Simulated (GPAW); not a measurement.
## Quasiparticle gap of BeTe (P6_3mc) in GPAW

Aim: the G0W0 gap of BeTe (P6_3mc) on LDA, step by step.

Calculated with GPAW 26.7.0; LDA and many-body steps on it, plane waves.

## 1. The structure

Symmetry: P6_3mc, No. 186, hexagonal system. The conventional cell has a = 3.997 Å, b = 3.997 Å, c = 6.587 Å, α = 90.00°, β = 90.00°, γ = 120.00°. Nearest to Be lie 4 Te at 2.45 to 2.46 Å. Nearest to Te lie 4 Be at 2.45 to 2.46 Å. Farther neighbours and most contacts between anions are not listed.

The cell and positions are those that the Materials Project relaxed with its own functionals (PBE, PBE+U or r2SCAN), kept fixed. This is not the form that BeTe usually takes at ambient conditions. Spin-orbit coupling is left out unless a step names it.

## 2. Ground state

This step: GPAW 26.7.0; DFT, LDA, plane waves, PAW.

The ground-state density comes first.

Input file run.py:

```python
import json
import numpy as np
from gpaw.mpi import world
from ase import Atoms
from gpaw import GPAW, PW, FermiDirac

atoms = Atoms(['Be', 'Be', 'Te', 'Te'],
    cell=[[3.9966375506, 0.0000000000, 0.0000000000],
      [-1.9983187753, 3.4611896486, 0.0000000000],
      [0.0000000000, 0.0000000000, 6.5867710000]],
    scaled_positions=[[0.6666666667, 0.3333333333, 0.5004330000],
      [0.3333333333, 0.6666666667, 0.0004330000],
      [0.6666666667, 0.3333333333, 0.8745680000],
      [0.3333333333, 0.6666666667, 0.3745680000]],
    pbc=(True, True, True))
calc = GPAW(mode=PW(600),
    xc='LDA',
    kpts={'size': (6, 6, 4), 'gamma': True},
    occupations=FermiDirac(0.001),
    nbands=-8,
    convergence={'density': 1e-6, 'bands': -3},
    maxiter=100,
    txt='gs.txt')
atoms.calc = calc
res = {'energy': atoms.get_potential_energy()}
kpts = calc.get_ibz_k_points()
res['kpts'] = kpts
res['eigenvalues'] = [calc.get_eigenvalues(kpt=k) for k in range(len(kpts))]
res['n_electrons'] = calc.get_number_of_electrons()
calc.write('gs.gpw')

if world.rank == 0:
    with open('result.json', 'w') as f:
        json.dump(res, f, default=lambda x: x.tolist())
```

On the command line:

```bash
> mpirun -n 4 gpaw python run.py
```

Numbers of over 12 decimals in the logs are rounded to 6 here.

The log of the run:

```text
__  _  _
 | _ |_)|_||  |
 |__||  | ||/\| - 26.7.0

Input parameters:
  mode=PW(ecut=600.0),
  convergence={'density': 1e-06, 'bands': -3},
  kpts=MonkhorstPack(size=(6, 6, 4), gamma=True),
  maxiter=100,
  nbands=-8,
  occupations=Occupations(name='fermi-dirac', width=0.001, fixmagmom=False),
  xc=XC(name='LDA')
  [... matrices ...]
Diagonalizing LCAO Hamiltonian
Converting LCAO to pw mode

            Te

            Be
        Te

        Be

Atoms  # Å, Bohr magnetons
|   | symbol |         x |        y |        z |    initial magnetic moments |
| 0 |     Be |  1.998319 | 1.153730 | 3.296238 | ( 0.0000,  0.0000,  0.0000) |
| 1 |     Be | -0.000000 | 2.307460 | 0.002852 | ( 0.0000,  0.0000,  0.0000) |
| 2 |     Te |  1.998319 | 1.153730 | 5.760579 | ( 0.0000,  0.0000,  0.0000) |
| 3 |     Te | -0.000000 | 2.307460 | 2.467194 | ( 0.0000,  0.0000,  0.0000) |

Unit cell  # Å
| periodic |         x |        y |        z |  lengths |     angles |
|      yes |  3.996638 | 0.000000 | 0.000000 | 3.996638 |  90.000000 |
|      yes | -1.998319 | 3.461190 | 0.000000 | 3.996638 |  90.000000 |
|      yes |  0.000000 | 0.000000 | 6.586771 | 6.586771 | 120.000000 |

Number of symmetries: 6
Symmetry operations  # r_c * U_cc + t_c -> r_c
|   | kind |            matrix            |
| 0 |  σ   |  1, 1, 0,  0,-1, 0,  0, 0, 1 |
| 1 |  E   |  1, 0, 0,  0, 1, 0,  0, 0, 1 |
| 2 |  C3  |  0, 1, 0, -1,-1, 0,  0, 0, 1 |
| 3 |  σ   |  0,-1, 0, -1, 0, 0,  0, 0, 1 |
| 4 |  σ   | -1, 0, 0,  1, 1, 0,  0, 0, 1 |
| 5 |  C3  | -1,-1, 0,  1, 0, 0,  0, 0, 1 |

BZ-sampling:
  Number of BZ points: 144
  Number of IBZ points: 24

  Monkhorst-Pack size: [6, 6, 4]
  Monkhorst-Pack shift: [0.083333, 0.083333, 0.125]

K-points  # in reciprocal-cell coordinates
|     |                                coordinates |     weight |
|   0 | (  0.00000000,   0.00000000,   0.00000000) | 0.00694444 |
|   1 | (  0.00000000,   0.00000000,   0.25000000) | 0.01388889 |
|   2 | (  0.00000000,   0.00000000,   0.50000000) | 0.00694444 |
|   3 | (  0.16666667,   0.00000000,  -0.25000000) | 0.04166667 |
|   4 | (  0.16666667,   0.00000000,   0.00000000) | 0.04166667 |
|   5 | (  0.16666667,   0.00000000,   0.25000000) | 0.04166667 |
|   6 | (  0.16666667,   0.00000000,   0.50000000) | 0.04166667 |
|   7 | (  0.33333333,  -0.16666667,   0.00000000) | 0.04166667 |
|   8 | (  0.33333333,  -0.16666667,   0.25000000) | 0.08333333 |
|   9 | (  0.33333333,  -0.16666667,   0.50000000) | 0.04166667 |
| ... |                                            |            |
|  23 | (  0.50000000,   0.50000000,   0.50000000) | 0.02083333 |

Plane wave coefficients: 3066
Cutoff: 600.0 eV

Spin-components: 1 (collinear spins)
Bands:           16
Projectors:      16
Spin-degeneracy: 2
Datatype:        complex128

  Storage: CPU
  Wave functions: 18_561_024 bytes (4_640_256 per core)
  Projectors: 24_361_344 bytes (6_090_336 per core)
  [... matrices ...]
Parallelization:
  kpt:    4
  domain: 1
  band:   1

Density:
  Valence electrons: 16.0
  Components: 1
  Grid points: [24 24 40]
  Charge: 0.0  # |e|

Potential:
  Grid points: [24 24 40]

species:
  Be:
    name:    Beryllium
    Z:       4.0
    valence: 2
    core:    2
    charge:  0.0  # [|e|]
    compensation charges:
      type: gauss
      rc: 0.25  # [Å]
      lmax: 2
    cutoffs:
      filter: 1.42  # [Å]
      core: 1.84  # [Å]
    projectors
    | kind |    occ | energy [eV] | rcut [Å] |
    |   2s |  2.000 |      -5.600 |    0.794 |
    |   2p |  0.000 |      -2.099 |    0.794 |
    |    s |        |      21.612 |    0.794 |

    Using partial waves for Be as LCAO basis

  Te:
    name:    Tellurium
    Z:       52.0
    valence: 6
    core:    46
    charge:  0.0  # [|e|]
    compensation charges:
      type: gauss
      rc: 0.36  # [Å]
      lmax: 2
    cutoffs:
      filter: 2.09  # [Å]
      core: 3.17  # [Å]
    projectors
    | kind |    occ | energy [eV] | rcut [Å] |
    |   5s |  2.000 |     -15.337 |    1.180 |
    |   5p |  4.000 |      -6.113 |    1.196 |
    |    s |        |      11.875 |    1.180 |
    |    p |        |      21.098 |    1.196 |
    |    d |        |       0.000 |    1.238 |

    Using partial waves for Te as LCAO basis

Reference energy: -370061.369179  # eV

eigensolver:
  PPCG
  Converge bands: -3
  niter=2

density mixing:
  MSR1-Mixer
  Pratt-step length: 0.05
  Maximum mixing coefficient: 0.75
  Old densities: 10
  SVD Regularization: 0.005
  Good broyden scale: 1.0
  Trust region scale: 1.0
  Backstep threshold: 4.0
  History deletion threshold: 6.0
  Fourier metric: weight=20.0, sigma=0.015

occupation numbers:
  Fermi-Dirac:
    width: 0.0010  # eV

poisson solver:
  ecut: 4800.0  # eV

xc functional:
  name: None

Initialization done in: 0.744 s

convergence criteria:
- Maximum integral of absolute [dens]ity change: 1e-06 electrons / valence electron
- Maximum [total energy] change in last 3 cyles: 0.0005 eV / valence electron
- Maximum integral of absolute [eigenst]ate change: 4e-08 eV^2 / valence electron
maximum number of iterations: 100

SCF iterations
|iter     |     time |      energy | eigst |  dens |
|iter:   1|  |  -17.790714 | +0.63 |       |
|iter:   2|  |  -17.761637 | -1.10 | -0.94 |
|iter:   3|  |  -17.538209 | -1.46 | -0.97 |
|iter:   4|  |  -17.534431 | -2.72 | -1.56 |
|iter:   5|  |  -17.534541c| -4.08 | -2.09 |
|iter:   6|  |  -17.534544c| -5.20 | -2.71 |
|iter:   7|  |  -17.534545c| -6.50 | -3.57 |
|iter:   8|  |  -17.534545c| -7.30 | -4.18 |
|iter:   9|  |  -17.534545c| -7.92c| -5.29 |
|iter:  10|  |  -17.534545c| -8.39c| -5.85 |
|iter:  11|  |  -17.534545c| -8.96c| -6.61c|

Converged in 11 steps
SCF loop duration: 4.008 s (0.364 s/step)
Energy contributions relative to reference atoms: (reference = -370061.369179)
  [... matrices ...]
Energy contributions:
  Kinetic:          25.735233
  Coulomb:         -23.996798
  Zero:              0.247353
  External:          0.000000
  Xc:              -19.520333
  Entropy:          -0.000000
  Spinorbit:         0.000000
  ----------------------------
  Free energy:     -17.534545
  Extrapolated:    -17.534545

dipole moment: (-0.000065, -0.000113, -0.928478)  # |e|*Ang

Fermi level: 6.022
Eigenvalues  # (at kpt = [0.000, 0.000, 0.000])
| band index |      eig [eV] | occ [0-2] |
|          0 |        -7.690 |     2.000 |
|          1 |        -6.434 |     2.000 |
|          2 |        -0.891 |     2.000 |
|          3 |         3.407 |     2.000 |
|          4 |         3.407 |     2.000 |
|          5 |         4.446 |     2.000 |
|          6 |         4.608 |     2.000 |
|          7 |         4.608 |     2.000 |
|          8 |         7.302 |     0.000 |
|          9 |         8.000 |     0.000 |
|         10 |         8.010 |     0.000 |
|         11 |         8.010 |     0.000 |
|         12 |         8.531 |     0.000 |
|         13 |         9.884 |     0.000 |
|         14 |         9.884 |     0.000 |
|         15 |        12.468 |     0.000 |

Gap: 2.199 eV
Transition (v -> c):
  (s=0, k=0, n=7, [0.00, 0.00, 0.00]) -> (s=0, k=21, n=8, [0.50, 0.50, 0.00])
Direct/indirect transitions are different
Direct gap: 2.694 eV
Transition at: (s=0, k=0, n=7, [0.00, 0.00, 0.00])
# Writing to gs.gpw (mode='')
  [... matrices ...]
```

Run time: 6.3 s. Hardware: 4 MPI ranks of Arm Neoverse V2, shared host; peak memory 0.71 GiB.

This step gave:

```yaml
total_energy: -17.53 eV
gap: 2.199 eV
k_of_the_valence_top: 0, 0, 0
k_of_the_conduction_bottom: 0.5, 0.5, 0
least_direct_gap: 2.694 eV
```

The gap is indirect, with the least direct gap 0.49 eV higher.

## 3. Empty states on the mesh, 3×3×2 mesh, 158 bands

The sums over transitions need many empty states on a uniform mesh; this step solves for them.

Input file run.py:

```python
import json
import numpy as np
from gpaw.mpi import world
from gpaw import GPAW

calc = GPAW('gs.gpw').fixed_density(kpts={'size': (3, 3, 2), 'gamma': True},
    nbands=184,
    convergence={'bands': 158},
    txt='nscf.txt')
calc.write('full.gpw', mode='all')
res = {}
kpts = calc.get_ibz_k_points()
res['kpts'] = kpts
res['eigenvalues'] = [calc.get_eigenvalues(kpt=k) for k in range(len(kpts))]
res['n_electrons'] = calc.get_number_of_electrons()

if world.rank == 0:
    with open('result.json', 'w') as f:
        json.dump(res, f, default=lambda x: x.tolist())
```

On the command line:

```bash
> mpirun -n 4 gpaw python run.py
```

The log of the run:

```text
Diagonalizing LCAO Hamiltonian
Converting LCAO to pw mode
convergence criteria:
- Maximum integral of absolute [eigenst]ate change: 4e-08 eV^2 / valence electron
maximum number of iterations: 100

SCF iterations
|iter     |     time |      energy | eigst |  dens |
|iter:   1|  |             | +4.61 |       |
|iter:   2|  |             | +3.43 |       |
|iter:   3|  |             | +2.36 |       |
[...]
|iter:  14|  |             | -6.75 |       |
|iter:  15|  |             | -7.17 |       |
|iter:  16|  |             | -7.46c|       |
SCF steps: 16
  __  _  _
 | _ |_)|_||  |
 |__||  | ||/\| - 26.7.0

Input parameters:
  mode=PW(ecut=600.0),
  convergence={'bands': 158},
  gpts=array([24, 24, 40]),
  kpts=MonkhorstPack(size=(3, 3, 2), gamma=True),
  maxiter=100,
  nbands=184,
  occupations=Occupations(name='fermi-dirac', width=0.001, fixmagmom=False),
  parallel={},
  xc=XC(name='LDA')
# Writing to full.gpw (mode='all')
  [... matrices ...]

timing:  # [seconds]
  Total: 0.052  # ━━━━━━━━━━━━━━━━━━━━━━━━━━━━━━━━━━━━━━━━━━━━━━━━━━━━━━━━━━━
```

It took 30 s on 4 MPI ranks; peak memory 0.77 GiB.

Numbers from this step:

```yaml
gap: 2.310 eV
k_of_the_valence_top: 0, 0, 0
k_of_the_conduction_bottom: 0.3333, 0.3333, 0
least_direct_gap: 2.694 eV
k_points_computed: 6
lowest_point_of_the_top_converged_band_above_the_valence_top: 70.6532 eV
```

On this mesh the gap is 2.310 eV. The earlier step found 2.199 eV, so this mesh misses an edge.

## 4. Screening and self-energy, 3×3×2 mesh, 148 bands, screening to 80 eV

G0W0 replaces the xc potential by the self-energy, built once from these orbitals. Only a window of levels is corrected, while the sums run over the empty bands that the input names.

This step: G0W0 on LDA, plane waves, PAW.

Input file run.py:

```python
import json
import numpy as np
from gpaw.mpi import world
from gpaw.response.g0w0 import G0W0

gw = G0W0('full.gpw',
    filename='gw',
    kpts=[0, 4],
    bands=(6, 10),
    ecut=80,
    nbands=148,
    integrate_gamma='WS',
    ppa=True)
gw.calculate()
res = {mode: {k: v for k, v in r.items() if k != 'sigma_eskwn'}
       for mode, r in gw.all_results.items()}

if world.rank == 0:
    with open('result.json', 'w') as f:
        json.dump(res, f, default=lambda x: x.tolist())
```

On the command line:

```bash
> mpirun -n 4 gpaw python run.py
```

The log of the run:

```text
Using integrator: PointIntegrator
FrequencyGridDescriptor(from 0.000+0.000j to 0.000+27.211j eV, 2 points)
Nonperiodic BCs:  [False False False]
Using integrator: PointIntegrator
FrequencyGridDescriptor(from 0.000+0.000j to 0.000+27.211j eV, 2 points)
Nonperiodic BCs:  [False False False]
  ___  _ _ _
 |   || | | |
 | | || | | |
 |__ ||_____|
 |___|

BZ k-points: Symmetries present (total): 6

  [... matrices ...]
18 k-points: 3 x 3 x 2 Monkhorst-Pack grid + [0.000000,0.000000,1/4]
6 k-points in the irreducible part of the Brillouin zone
       k-points in crystal coordinates                weights
   0:     0.00000000    0.00000000    0.00000000          1/18
   1:     0.00000000    0.00000000    0.50000000          1/18
   2:     0.33333333    0.00000000    0.00000000          6/18
   3:     0.33333333    0.00000000    0.50000000          6/18
   4:     0.33333333    0.33333333    0.00000000          2/18
   5:     0.33333333    0.33333333    0.50000000          2/18

Distributing spins, k-points and bands (1 x 2 x 4) over 4 processes
Number of blocks: 1

Quasi particle states:
k-points (IBZ indices): [0, 4]
Band range: (6, 10)
  [... matrices ...]
Computational parameters:
Plane wave cut-off: 80 eV
Number of bands: 148
Coulomb cutoff: None
Broadening: 0.1 eV

fxc modes: GW
Kernel: RPA
Using Godby-Needs plasmon-pole approximation:
  Fitting energy: i*E0, E0 = 1.000 Hartree
Summing all q:

Calculating screened Coulomb potential
No Coulomb truncation
FrequencyGridDescriptor(from 0.000+0.000j to 0.000+27.211j eV, 2 points)
Removing empty qpoint cache files...

Calculating chi0 body with:
    Ground state adapter containing:
    Number of spins: 1
    Number of kpoints: 18
    Number of irreducible kpoints: 6
    Number of completely occupied states: 8
    Number of partially occupied states: 8
    Occupied states memory: 2.8125 M / cpu

    Linear response parametrization:
    q_c: [0.0, 0.0, 0.0]
    Number of frequency points: 2
    Planewave cutoff: 80.0
    Number of bands: 148
    Number of planewaves: 135
    Broadening (eta): 1e-06
    comm.size: 4
    kncomm.size: 4
    blockcomm.size: 1

    Memory estimate of potentially large arrays:
        chi0_wGG: 0.556183 M / cpu
Integrating chi0 body.

Symmetries of q_c:
    Direct symmetries (Uq -> q): 6
    Indirect symmetries (TUq -> q): 6
In total 12 allowed symmetries.

  [... matrices ...]
6 groups of equivalent kpoints. 66.666667% reduction.

Integral kind: response function
Integrating chi0 head and wings.

Symmetries of q_c:
    Direct symmetries (Uq -> q): 6
    Indirect symmetries (TUq -> q): 6
In total 12 allowed symmetries.

  [... matrices ...]
6 groups of equivalent kpoints. 66.666667% reduction.

Integral kind: response function wings

Calculating chi0 body with:
    Ground state adapter containing:
    Number of spins: 1
    Number of kpoints: 18
    Number of irreducible kpoints: 6
    Number of completely occupied states: 8
    Number of partially occupied states: 8
    Occupied states memory: 2.8125 M / cpu

    Linear response parametrization:
[... the further q-points ...]

Results:
f:      Occupation numbers
eps:     KS-eigenvalues [eV]
vxc:     KS vxc [eV]
exx:     Exact exchange [eV]
sigma:   Self-energies [eV]
dsigma:  Self-energy derivatives
Z:       Renormalization factors
qp:      QP-energies [eV]

k-point 0 (0): (0.000, 0.000, 0.000)                GW
band       f     eps     vxc     exx   sigma  dsigma       Z      qp
                                                                   GW
   6   1.000   4.608 -14.817 -16.426   1.331  -0.253   0.798   4.387
   7   1.000   4.608 -14.817 -16.426   1.331  -0.253   0.798   4.387
   8   0.000   7.302 -11.927  -7.118  -4.011  -0.257   0.796   7.937
   9   0.000   8.000 -12.410  -7.440  -4.014  -0.252   0.798   8.764

k-point 1 (4): (0.333, 0.333, 0.000)                GW
band       f     eps     vxc     exx   sigma  dsigma       Z      qp
                                                                   GW
   6   1.000   1.691 -12.455 -14.980   1.913  -0.277   0.783   1.212
   7   1.000   1.770 -12.505 -14.978   1.855  -0.274   0.785   1.285
   8   0.000   6.918  -8.980  -4.897  -3.672  -0.235   0.810   7.251
   9   0.000  10.529 -11.606  -5.527  -4.972  -0.286   0.778  11.389
```

Wall time 16 s (4 MPI ranks); peak memory 1.1 GiB.

This step gave:

```
G0W0 gap on the points computed              : 2.863 eV
least direct G0W0 gap on the computed points : 3.549 eV
Z at the valence top                         : 0.7984
Z at the conduction bottom                   : 0.8099
starting gap on the mesh                     : 2.310 eV
k of the valence top                         : 0, 0, 0
k of the conduction bottom                   : 0.3333, 0.3333, 0
```

The gap on the mesh goes from 2.31 eV to 2.86 eV, a correction of +0.55 eV. The start differs from the 2.20 eV found before because the two sample other k points.

Limits: finite bands, cutoff and mesh; no spin-orbit coupling; coarse k mesh. v1 is the top filled band, c1 the lowest empty one. The levels before and after the correction (eV, zero at the valence-band top of each column):

```tsv
	conduction bottom	valence top
Kohn-Sham	2.31	0.00
G0W0	2.86	0.00
```

```tsv
	level	energy (eV)
Kohn-Sham	Γ v2-v1	0.000
Kohn-Sham	Γ c1	2.694
Kohn-Sham	Γ c2	3.392
Kohn-Sham	(0.333 0.333 0) v2	-2.918
Kohn-Sham	(0.333 0.333 0) v1	-2.838
Kohn-Sham	(0.333 0.333 0) c1	2.310
Kohn-Sham	(0.333 0.333 0) c2	5.921
G0W0	Γ v2-v1	0.000
G0W0	Γ c1	3.549
G0W0	Γ c2	4.376
G0W0	(0.333 0.333 0) v2	-3.175
G0W0	(0.333 0.333 0) v1	-3.103
G0W0	(0.333 0.333 0) c1	2.863
G0W0	(0.333 0.333 0) c2	7.002
```

## 5. Where the time went

Times are wall times on 4 MPI ranks of Arm Neoverse V2, shared host, good to a factor of about two.

```tsv
step	time	share	memory (GiB)
ground state	6.3 s	12 %	0.71
empty states on the mesh	30 s	57 %	0.77
screening and self-energy	16 s	31 %	1.1
```

## 6. What came out

```yaml
lda_gap: 2.20 eV, indirect
g0w0_gap_on_the_mesh: 2.86 eV
g0w0_gap_over_the_zone_rigid_shift: 2.75 eV
gw_settings: 3×3×2 mesh, 148 bands, screening to 80 eV, Godby-Needs plasmon pole
known_limits: not at the basis limit; no spin-orbit coupling; coarse k mesh
```

What this shows: G0W0 moves the gap on the mesh from 2.31 eV to 2.86 eV (+0.55 eV), with Z of 0.80 and 0.81 at the edges. The mesh misses the band edges by 0.11 eV in all; a rigid shift gives 2.75 eV for the zone. Only 2 of the mesh's irreducible points were corrected, so a valley elsewhere could overtake. The dearest step here is «empty states on the mesh». Bands and cutoff are finite, so the gap is not at the basis limit. The miss can reach some tenths of an eV and take either sign; the mesh is an error of its own. These stock PAW sets were not made for GW; the filled d or f shell of Te lies in the frozen core, which bears on start and correction. In the G0W0 run levels were corrected at 2 k points alone, so a gap called «on the mesh» is the least over those, and an edge elsewhere would be missed. A denser mesh or path gives a starting gap of 2.20 eV: the GW mesh misses a band edge, so its gaps are not the fundamental one. The 3×3×2 mesh is coarse for this cell, which bears on the long-range parts of exchange and screening. The many-body steps are scalar-relativistic: spin-orbit coupling is not in them.

[Paths, hosts, dates, memory and timing lines, banners, echoed tables and standing remarks are left out of the program output.]

[Logs are printed without paths, hosts, clocks, repeated set-up lines and the standing remarks that a program may print on its own settings, such as how far it seeks lower states.]

[Runs of the session that timed out or met a known fault of the program may be left out.]

[Hosts, paths, dates, database ids (printed as entryN), source tags and the programs' standing remarks are cut or masked in the printed files.]
